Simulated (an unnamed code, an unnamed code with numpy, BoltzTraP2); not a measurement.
# Strain and the band edges of ScHO2, part 2 of 2

Aim: how do the band edges of ScHO2 move and split under small strains? The cell was relaxed beforehand at this level; its volume lies 4.7 % under that of the starting entry.

unnamed code; DFT PBEsol+D3(BJ), scalar-relativistic, plane waves, PAW.

So far. Step 5 (Strained cell: uniform, -0.5 %): The pressure is 2.68 GPa.

## (8) Strained cell: along z, +0.5 % (continued)

From the run's Fermi level; bands 1 to 12 are filled. Levels at the listed points:

```
     k1       k2      k3  band 10 (eV)  band 11 (eV)  band 12 (eV)  band 13 (eV)  band 14 (eV)  band 15 (eV)
      0      0.5     0.5        -3.759        -3.288        -2.746         2.051         3.913         4.224
    0.5        0     0.5        -3.759        -3.288        -2.746         2.051         3.913         4.224
    0.5      0.5       0        -3.759        -3.288        -2.746         2.051         3.913         4.224
      0  -0.1259  0.1259        -3.719         -3.09        -1.994         2.811          3.01         3.674
-0.1259        0  0.1259        -3.719         -3.09        -1.994         2.811          3.01         3.674
-0.1259   0.1259       0        -3.719         -3.09        -1.994         2.811          3.01         3.674
```

## (9) Strained cell: along z, -0.5 %

The same strain reversed: the difference of the two runs gives the linear term.

Input file input.yaml:

```yaml
crystal:
  lattice:
    - [1.5887565449, 0.9172690189, 4.4459098483]
    - [-1.5887565449, 0.9172690189, 4.4459098483]
    - [0.0, -1.8345380378, 4.4459098483]
  atoms:
    - { symbol: Sc, position: [1.0, 0.0, 0.0] }
    - { symbol: H, position: [0.5, 0.5, 0.5] }
    - { symbol: O, position: [0.5899080795, 0.5899080795, 0.5899080795] }
    - { symbol: O, position: [0.4100919205, 0.4100919205, 0.4100919205] }
kpoints:
  mp_grid: { grid: [6, 6, 6] }
hamiltonian:
  xc: pbesol
  dispersion: d3bj
scf:
  occupations: { method: gaussian, width: 0.01 }
  n_extra_bands: 7
output:
  forces: true
  stress: true
  eigenvalues: true
  eigenstates:
    kpoints:
      - [-1.372e-06, 0.5, 0.5]
      - [0.5, -1.372e-06, 0.5]
      - [0.5, 0.5, -1.372e-06]
      - [0.0, -0.125911433, 0.125911433]
      - [-0.125911433, 0.0, 0.125911433]
      - [-0.125911433, 0.125911433, 0.0]
  write_potential: true
  volumetric_format: npy
relax:
  adjacent_minimum: "off"
  f_tol: 0.002
  max_steps: 30
```

On the command line:

```
$ dft run input.yaml --threads 2 --pin off --max-ram 5120MiB --backend cpu --events-out ev --progress --plain --runs-dir out
```

Numbers of over 12 decimals in the logs are rounded to 6 here.

Output:

```text
[...]
Crystal: 4 atoms, lattice volume = 38.875 Å³
Basis set: ecut = 420 eV, 747 PW (Γ), FFT grids on a1−a2, a2, −a2+a3, exchange–correlation on 48×72×48 points (8 copies of the dense FFT grid, shifted against one another)
Bands: 19, of which v1, the nominal top of the filled ones, is band 12 counted from 1 (11 counted from 0)
Symmetry: 12 space group operations
[...]
--- Relaxed structure (4 steps of the walk, 4 accepted, 0 SCFs on fresh bases) ---
  F+E_penalty+E_count = -3254.76156967 eV   max|allowed force component| = 5.724e-5 eV/Å
  atoms:
    - { symbol: Sc, position: [1.000000, -1.1102230246251565e-16, -5.551115123125783e-17] }
    - { symbol: H, position: [0.500000, 0.500000, 0.500000] }
    - { symbol: O, position: [0.590038, 0.590038, 0.590038] }
    - { symbol: O, position: [0.409962, 0.409962, 0.409962] }
[key lines of the parts left out:]
SCF converged after 2 iterations
Free energy (F): -3254.761570 eV
Fermi energy:    8.453863 eV
P = ⅓ Tr σ = 1.0194 GPa (10.194 kbar)
```

The job ended after 3.5 s (2 threads of Arm Neoverse V1, shared host; peak memory 0.32 GiB).

From the run's Fermi level; bands 1 to 12 are filled. Levels at the listed points:

| k1 | k2 | k3 | band 10 (eV) | band 11 (eV) | band 12 (eV) | band 13 (eV) | band 14 (eV) | band 15 (eV) |
| --- | --- | --- | --- | --- | --- | --- | --- | --- |
| 0 | 0.5 | 0.5 | -3.824 | -3.371 | -2.767 | 2.062 | 3.876 | 4.209 |
| 0.5 | 0 | 0.5 | -3.824 | -3.371 | -2.767 | 2.062 | 3.876 | 4.209 |
| 0.5 | 0.5 | 0 | -3.824 | -3.371 | -2.767 | 2.062 | 3.876 | 4.209 |
| 0 | -0.1259 | 0.1259 | -3.797 | -3.16 | -2.009 | 2.794 | 3.01 | 3.66 |
| -0.1259 | 0 | 0.1259 | -3.797 | -3.16 | -2.009 | 2.794 | 3.01 | 3.66 |
| -0.1259 | 0.1259 | 0 | -3.797 | -3.16 | -2.009 | 2.794 | 3.01 | 3.66 |

## (10) Deformation potentials

Levels of different cells share no zero. Differences between bands need none; single edges are taken against a deep semicore band.

This step: DFT PBEsol+D3(BJ), scalar-relativistic, plane waves, PAW (unnamed code with numpy post-processing).

Numbers from this step:

```
conduction volume potential             : 2.805 eV, from the deepest semicore band
valence volume potential                : 4.517 eV, from the deepest semicore band
longitudinal constants                  : 284.7, 284.7, 404.3 GPa, along x, y and z of the run's Cartesian frame, ions relaxed
modulus for uniform scaling (Voigt)     : 172.5 GPa
bulk modulus                            : 167.8 GPa
volume deformation potential of the gap : -1.712 eV, dE_gap/dlnV
pressure coefficient of the gap         : 9.4 meV/GPa
```

Central differences at +-0.005; hydro per unit volume strain; mean over a degenerate set; potential at the nuclei: smooth potential under a Gaussian of 0.2 Å, mean over atoms; neither reference gives absolute potentials. Deformation, by row:

```csv
strain,band,point,kx (Å⁻¹),ky (Å⁻¹),kz (Å⁻¹),"dE/d(strain), from the electrostatic potential at the nuclei (eV)",the same from the deepest semicore band (eV),lowest branch less the mean (eV),highest branch less the mean (eV)
hydro,conduction,F,0.989,0.571,-0.469,-,2.805,-,-
hydro,valence,Γ-S_0 0.36,0.249,-0.431,0,-,4.517,-,-
xx,conduction,F,0.989,0.571,-0.469,-,4.393,-,-
xx,conduction,F,0,-1.142,-0.469,-,5.705,-,-
xx,valence,Γ-S_0 0.36,0.249,-0.431,0,-,6.219,-,-
xx,valence,Γ-S_0 0.36,-0.498,0,0,-,5.879,-,-
zz,conduction,F,0.989,0.571,-0.469,-,-1.213,-,-
zz,valence,Γ-S_0 0.36,0.249,-0.431,0,-,1.32,-,-
```

One per cent more volume, by uniform scaling, moves the gap of 4.06 eV by -17 meV.

## (11) Summary of results

| Property | Result |
| --- | --- |
| conduction volume potential | 2.805 eV, from the deepest semicore band |
| valence volume potential | 4.517 eV, from the deepest semicore band |
| longitudinal constants | 284.7, 284.7, 404.3 GPa, along x, y and z of the run's Cartesian frame, ions relaxed |
| modulus for uniform scaling (Voigt) | 172.5 GPa |
| bulk modulus | 167.8 GPa |
| volume deformation potential of the gap | -1.712 eV, dE_gap/dlnV |
| pressure coefficient of the gap | 9.4 meV/GPa |

In words: The gap changes by -1.71 eV per unit of uniform volume strain, and by 9 meV per GPa of hydrostatic pressure. Uniform shrinking of the cell opens the gap. Differences between bands need no reference. Shifts of a single edge depend on the reference, and the one used here is not absolute. A zone-centre mode is imaginary: this structure is unstable and would distort. Heavy hole masses rest on level differences of a few meV, which the changing plane-wave count disturbs at this cutoff; they can be off by a quarter. Below cubic symmetry pressure strains the axes unequally, so the pressure coefficient is built from the potentials along the axes and differs from −a/B.

[Launcher and loader lines and one remark on files are left out of these logs.]

[Logs are printed without paths, hosts, clocks, repeated set-up lines and the standing remarks that a program may print on its own settings, such as how far it seeks lower states.]

[Hosts, paths, dates, database ids (printed as entryN), source tags and the programs' standing remarks are cut or masked in the printed files.]
